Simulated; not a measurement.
# Collinear magnetic orders of hypothetical GdPt2Pb2, part 2 of 2

Aim: find out whether hypothetical GdPt2Pb2 carries moments, and which collinear order costs least.

Plane-wave spin-polarised DFT; first run at PBE with U = 6 eV on Gd f; each input names its own settings.

So far. Step 4 (Start 1: ferro +): The run ends ferromagnetic, with moments up to 7.22 μB.

In doubt: couplings from runs with rigid moments are approximate, which bears on exchange couplings and what follows from them.

## Step 5: Run 2 (antiferro q=(0,0,1/2) +−)

Level of this step: PBE with U = 6 eV on Gd f; plane-wave spin-polarised DFT, collinear, default PAW files, self-consistent single point.

Wavevectors q are in fractions of the reciprocal vectors of the first cell as typed.

Now an order with opposed moments, at the same cutoff and smearing.

The cell is doubled to 10 atoms to hold this order.

Contents of input.yaml:

```yaml
crystal:
  lattice:
    - [-2.49423313, 2.49423313, 5.07693201]
    - [2.49423313, -2.49423313, 5.07693201]
    - [4.98846626, 4.98846626, -10.15386402]
  atoms:
    - { symbol: Gd, position: [0.0, 0.0, 0.0], spin: 7.0 }
    - { symbol: Gd, position: [0.0, 0.0, 0.5], spin: -7.0 }
    - { symbol: Pb, position: [0.64289506, 0.64289506, 0.0] }
    - { symbol: Pb, position: [0.64289506, 0.64289506, 0.5] }
    - { symbol: Pb, position: [0.35710494, 0.35710494, 0.0] }
    - { symbol: Pb, position: [0.35710494, 0.35710494, 0.5] }
    - { symbol: Pt, position: [0.25, 0.75, 0.25] }
    - { symbol: Pt, position: [0.25, 0.75, 0.75] }
    - { symbol: Pt, position: [0.75, 0.25, 0.25] }
    - { symbol: Pt, position: [0.75, 0.25, 0.75] }
magnetization:
  spin_polarized: true
kpoints:
  mp_grid: { grid: [12, 12, 6] }
hamiltonian:
  xc: pbe
  hubbard: { sites: [{ species: Gd, l: f, u_eff: 6.0 }] }
scf:
  occupations: { method: fermi_dirac, width: 0.05 }
  lower_state_search: "off"
checkpoint:
  write: ground.run
  compress: false
  write_wavefunctions: false
  write_every: 100000
```

Launch:

```
dft run input.yaml --threads 2 --pin off --max-ram 5120MiB --backend cpu --events-out ev --progress --plain --runs-dir out
```

Numbers of over 12 decimals in the logs are rounded to 6 here.

The program printed:

```text
Gd: projections on atomic orbitals take those of the free atom [Kr 4d10] 4f7 5s2 5p6 5d1 6s2, of charge +0.00 (hamiltonian.pseudopotentials.projection_atoms); the dataset's partial waves leave at most 2.5e-4 of an orbital's norm unspanned inside its sphere
Pb: projections on atomic orbitals take those of the free atom [Xe 4f14] 5d10 6s2 6p2, of charge +0.00 (hamiltonian.pseudopotentials.projection_atoms); the dataset's partial waves leave at most 2.1e-5 of an orbital's norm unspanned inside its sphere
Pt: projections on atomic orbitals take those of the free atom [Kr 4d10 4f14] 5s2 5p6 5d9 6s1, of charge +0.00 (hamiltonian.pseudopotentials.projection_atoms); the dataset's partial waves leave at most 9.1e-5 of an orbital's norm unspanned inside its sphere
Engine: dft, aarch64-unknown-linux-gnu
Pseudopotentials: kind: paw
Pseudopotential: Gd, paw, valence charge 18, recommended cutoff 420 eV (normal), Gd.paw
Pseudopotential: Pb, paw, valence charge 14, recommended cutoff 420 eV (normal), Pb.paw
Pseudopotential: Pt, paw, valence charge 18, recommended cutoff 420 eV (normal), Pt.paw
Functional definition: PBE
  parameter kappa = 0.804
  parameter beta = 0.066725
  exchange = pbe_x(kappa = kappa, mu = beta*pi^2/3)
  correlation = pbe_c(beta = beta)
Crystal: 10 atoms, lattice volume = 252.677 Å³
Basis set: ecut = 420 eV, 4945 PW (Γ)
Bands: 107, of which v1, the nominal top of the filled ones, is band 82 counted from 1 (81 counted from 0)
Symmetry: 8 space group operations
Space group: Cmmm (ITA 65), of the structure as read, at distance tolerance 6.3e-5 Å
Magnetic group: BNS 65.490 (UNI 588), of the structure as read, at distance tolerance 6.3e-5 Å
k-points: 154 of 864
Non-local potential: Gd, projectors of the file, l = 0: 3, l = 1: 2, l = 2: 2, l = 3: 3
Non-local potential: Pb, projectors of the file, l = 0: 2, l = 1: 2, l = 2: 2, l = 3: 2
Non-local potential: Pt, projectors of the file, l = 0: 3, l = 1: 2, l = 2: 2, l = 3: 1
PAW form: soft (Blöchl's): semilocal exchange-correlation on the pseudo side does not see the compensation charge
PAW one-centre angular grid: Gd, 590 points (default); XC on 64 Gauss nodes
PAW one-centre angular grid: Pb, 590 points (default); XC on 64 Gauss nodes
PAW one-centre angular grid: Pt, 590 points (default); XC on 64 Gauss nodes
Initial density: superposition of atomic densities (chi_scale 0.1, normalization cell, long waves kept (reshape's long-wave potential 0.00 eV rms))
Starting moments: Σ|m| = 14 μB on 2 of 10 sites
Starting magnetic order: antiferromagnet; a translation exchanges its spin sublattices: spin-degenerate at every k-point
Initial wavefunctions: pseudopotential atomic-orbital guess
[...]
SCF iter  14: F=—  HF=-116384.389137 eV  |F-HF|=—  |Δ(HF+E_count)|=   5.78e-5  Δρ=4.30e-6 (↑4.30e-6 ↓4.30e-6)  dr2=1.75e-7  dr2_m=5.88e-9  M=0.000 μB ∫|m|=14.841 μB  β_m=0.97  ethr=7.90e-9  ⟨swp⟩=2.6  Hψ=27138  notcnv=0  defer=1918
iter 15 met the thresholds in force, and the SCF goes on: an eigenvalue changes by 42.20 meV, over its tolerance of 10.00 meV (output.eigenvalues, Limitations)
SCF iter  15: F=-116384.389137 eV  HF=-116384.389137 eV  |F-HF|=1.43e-8  |Δ(HF+E_count)|=   6.00e-8  Δρ=1.12e-6 (↑1.12e-6 ↓1.12e-6)  dr2=2.20e-8  dr2_m=3.49e-11  M=0.000 μB ∫|m|=14.840 μB  β_m=0.99  ethr=6.10e-11  ⟨swp⟩=16.6  Hψ=82793  notcnv=0
iter 16 met the thresholds in force, and the SCF goes on: an eigenvalue changes by 42.20 meV, over its tolerance of 10.00 meV (output.eigenvalues, Limitations)
SCF iter  16: F=-116384.389137 eV  HF=-116384.389137 eV  |F-HF|=4.07e-10  |Δ(HF+E_count)|=   2.26e-9  Δρ=3.00e-7 (↑3.00e-7 ↓3.00e-7)  dr2=1.52e-9  dr2_m=1.72e-11  M=0.000 μB ∫|m|=14.840 μB  β_m=0.99  ethr=1.34e-11  ⟨swp⟩=1.3  Hψ=42097  notcnv=0
SCF iter  17: F=-116384.389137 eV  HF=-116384.389137 eV  |F-HF|=1.46e-10  |Δ(HF+E_count)|=  5.82e-11  Δρ=9.66e-8 (↑9.66e-8 ↓9.66e-8)  dr2=1.89e-10  dr2_m=1.52e-12  M=0.000 μB ∫|m|=14.840 μB  ethr=1.00e-12  ⟨swp⟩=1.8  Hψ=42780  notcnv=0
SCF 1 converged in 17 iterations: F = -116384.389137 eV  dr2 = 1.89e-10
[...]
SCF converged after 17 iterations
an eigenvalue changed by more than its tolerance at an iteration that met the thresholds in force, so the SCF went on 2 times: the last check was not made
the last check of whether an eigenvalue changes by more than its tolerance under the output density was not made (no_room)
Magnetization: 0.0000 μB (82.0000 up, 82.0000 down)
Absolute magnetization: 14.8453 μB (∫|ρ↑−ρ↓|, with the PAW one-centre terms)
Spin contamination: 7.1447 ħ² per cell (⟨S²⟩ above its minimum at these occupations)
Per-site moments (μB) at R_I (Å): [(7.206961, 1.468002), (-7.206961, 1.468002), (-0.000734685, 1.122418), (0.000734685, 1.122418), (-0.000734685, 1.122418), (0.000734685, 1.122418), (-3.2859113400905726e-16, 1.122418), (1.6588584882232689e-16, 1.122418), (-2.5749732733744735e-17, 1.122418), (-1.6637415463102256e-16, 1.122418)]
Free energy (F): -116384.389137 eV
Harris-Foulkes:  -116384.389137 eV  (|F-HF|=1.46e-10)
Internal energy: -116384.339583 eV  (E = F + TS)
E sigma→0 (E₀):  -116384.364360 eV
Entropy (-TS):   -0.049554 eV (-4.955 meV/atom)
Fermi energy:    13.868513 eV
--- Per-component energies (eV) ---
  E_band       = -1235.463106
  E_kinetic    = 4526.208002
  E_local      = -17219.266132  (includes V_loc(G=0)·N_el)
  E_nonlocal   = 2777.559868
  E_hartree    = 6848.879936
  E_xc         = -2392.283868
  E_vxc        = -2242.419446  (∫ρ·V_xc dr)
  E_hubbard    = 0.104344  (on-site DFT+U / exact-exchange correction)
  E_vhub       = -41.872824  (the Hubbard potential's part of the band-sum identity)
  E_paw        = -92356.506716  (= ΣΔE_a)
  E_vpaw       = -2733.433749  (= ΣTr[D̂ρ^β])
  E_aug_tail   = 0.001031  (compensation charges beyond the density's cutoff)
  E_ewald      = -18569.036048
  E_smearing   = -0.049554  (= −TS)
  E_closure    = 0.000000  (closes the sum)
  Σ components = -116384.389137   (vs F -116384.389137, Δ=0.00e0)
Occupation matrices written to <dir>
```

Run time: 3.8 min. Hardware: 2 threads of Arm Neoverse V2, shared host; peak memory 4.6 GiB.

The run was cut off at the time limit after its SCF loop had closed; no result of it is taken.

## Step 6: Start 3: antiferro q=(0,1/2,0) +−

This order needs a doubled cell of 10 atoms.

input.yaml, the sections that differ from step 5:

```yaml
crystal:
  lattice:
    - [-2.49423313, 2.49423313, 5.07693201]
    - [4.98846626, -4.98846626, 10.15386402]
    - [2.49423313, 2.49423313, -5.07693201]
  atoms:
    - { symbol: Gd, position: [0.0, 0.0, 0.0], spin: 7.0 }
    - { symbol: Gd, position: [0.0, 0.5, 0.0], spin: -7.0 }
    - { symbol: Pb, position: [0.64289506, 0.32144753, 0.0] }
    - { symbol: Pb, position: [0.64289506, 0.82144753, 0.0] }
    - { symbol: Pb, position: [0.35710494, 0.17855247, 0.0] }
    - { symbol: Pb, position: [0.35710494, 0.67855247, 0.0] }
    - { symbol: Pt, position: [0.25, 0.375, 0.5] }
    - { symbol: Pt, position: [0.25, 0.875, 0.5] }
    - { symbol: Pt, position: [0.75, 0.125, 0.5] }
    - { symbol: Pt, position: [0.75, 0.625, 0.5] }
kpoints:
  mp_grid: { grid: [12, 6, 12] }
# magnetization, hamiltonian, scf, checkpoint: as in step 5
```

The program printed:

```text
Gd: projections on atomic orbitals take those of the free atom [Kr 4d10] 4f7 5s2 5p6 5d1 6s2, of charge +0.00 (hamiltonian.pseudopotentials.projection_atoms); the dataset's partial waves leave at most 2.5e-4 of an orbital's norm unspanned inside its sphere
Pb: projections on atomic orbitals take those of the free atom [Xe 4f14] 5d10 6s2 6p2, of charge +0.00 (hamiltonian.pseudopotentials.projection_atoms); the dataset's partial waves leave at most 2.1e-5 of an orbital's norm unspanned inside its sphere
[...]
with nothing else changed it takes a maximum of at least 6.27 GiB, with nothing to spare, and 6.90 GiB leaves up to a tenth: --max-ram 6.90GiB where that set the maximum, else more of the term that did, and with no share typed, where 6.90 GiB is over 0.88 of the host's memory or its container's limit, a share of 0.88 or more that holds the maximum too (--max-ram-frac F), where one does; The budget is ten elevenths of [...]
```

Wall time 13 s (2 threads); peak memory 2.3 GiB.

The run ended with an error.

The program's message: “Error: memory limit exceeded: the `cold-start seed` phase needs 6.27 GiB against the run's memory maximum of 5.00 GiB; largest carriers: wavefunctions 3.81 GiB, hubbard atomic tables 1.96 GiB, unmodel …”

The program's reason: memory limit exceeded: the `cold-start seed` phase needs 6.27 GiB against the run's memory maximum of 5.00 GiB.

## Step 7: Run 4 (antiferro q=(1/2,1/2,1/2) +−)

A self-consistent run from these starting moments shows which magnetic state they lead to.

The cell is doubled to 10 atoms to hold this order.

input.yaml, the sections that differ from step 6:

```yaml
crystal:
  lattice:
    - [-4.98846626, 4.98846626, 10.15386402]
    - [0.0, 0.0, 10.15386402]
    - [0.0, 4.98846626, 0.0]
  atoms:
    - { symbol: Gd, position: [0.0, 0.0, 0.0], spin: 7.0 }
    - { symbol: Gd, position: [0.5, 0.0, 0.0], spin: -7.0 }
    - { symbol: Pb, position: [0.0, 0.64289506, 0.0] }
    - { symbol: Pb, position: [0.5, 0.64289506, 0.0] }
    - { symbol: Pb, position: [0.0, 0.35710494, 0.0] }
    - { symbol: Pb, position: [0.5, 0.35710494, 0.0] }
    - { symbol: Pt, position: [0.5, 0.75, 0.5] }
    - { symbol: Pt, position: [0.0, 0.75, 0.5] }
    - { symbol: Pt, position: [0.0, 0.25, 0.5] }
    - { symbol: Pt, position: [0.5, 0.25, 0.5] }
kpoints:
  mp_grid: { grid: [6, 12, 12] }
# magnetization, hamiltonian, scf, checkpoint: as in step 6
```

The program printed:

```text
[...]
Free energy (F): -116384.389949 eV
[...]
Internal energy: -116384.342692 eV  (E = F + TS)
E sigma→0 (E₀):  -116384.366321 eV
Entropy (-TS):   -0.047257 eV (-4.726 meV/atom)
Fermi energy:    13.867391 eV
[...]
Occupation matrices written to <dir>
[key lines of the parts left out:]
SCF converged after 15 iterations
Magnetization: 0.0000 μB (82.0000 up, 82.0000 down)
```

Wall time 2.9 min (2 threads); peak memory 3.7 GiB.

The run ends antiferromagnetic, with moments up to 7.21 μB, 0.332 meV an atom above the first run in free energy.

## Step 8: Energies of the orders

Lowest of the starts tried; no proof of the ground state. Ranking, by row:

| typed order | final state | order kept | energy over the lowest (meV an atom) | energy (meV a magnetic atom) | largest moment (μB) | net moment (μB a cell) | atoms |
| --- | --- | --- | --- | --- | --- | --- | --- |
| ferro + | ferromagnetic | yes | 0 | 0 | 7.22 | 7.389 | 5 |
| antiferro q=(1/2,1/2,1/2) +- | antiferromagnetic | yes | 0.332 | 1.661 | 7.205 | 0 | 10 |

## Step 9: Summary of results

```yaml
lowest_state_found: ferromagnetic (typed ferro +)
largest_site_moment_in_that_state: 7.22 μB
net_moment_a_cell_in_that_state: 7.39 μB
next_state: antiferromagnetic, 1.66 meV a magnetic atom higher
```

Of the runs that finished, the ferromagnetic state from the start «ferro +» lies lowest, with moments up to 7.22 μB, 1.7 meV a magnetic atom below the next, an antiferromagnetic state. The two lowest states lie so close that the mesh, the functional or spin–orbit coupling could swap them. The moments on Gd change by no more than 1 % between the orders, so they keep their size. A coupling run on the lowest state with moments reads a negative rotation (-1.4 meV a cell at q = (0.21, 0.21, -0.21) of its cell, a point of a coarse mesh), so another order, collinear or not, may lie lower; for orders in the ranking the self-consistent energies outweigh this reading. Not in the ranking, since the run did not finish: «antiferro q=(0,0,1/2) +−» and «antiferro q=(0,1/2,0) +−». These are free energies at a smearing of 0.05 eV. Over both relaxations the volume changed by +24.7 %. The shortest Gd–Gd distance went from 4.39 to 4.99 Å.

To bear in mind: Only free energies at a smearing of 0.05 eV are compared; with states at the Fermi level the differences shift at zero width. Only the starts of this study were tried, which is no proof of the ground state: further patterns and wavevectors are not in the ranking. The program's own search for lower states was off in the run that this rests on. The 4f shell is half filled, so it carries no orbital moment to first order.

[Logs and program files are shortened in this print: banners, set-up blocks, solver, clock and traceback lines can be left out without a mark of their own.]

[Logs are printed without paths, hosts, clocks, repeated set-up lines and the standing remarks that a program may print on its own settings, such as how far it seeks lower states.]

[Hosts, paths, dates, database ids (printed as entryN), source tags and the programs' standing remarks are cut or masked in the printed files.]

[Where a cell is said to come from a database of computed structures, the database is the Materials Project.]
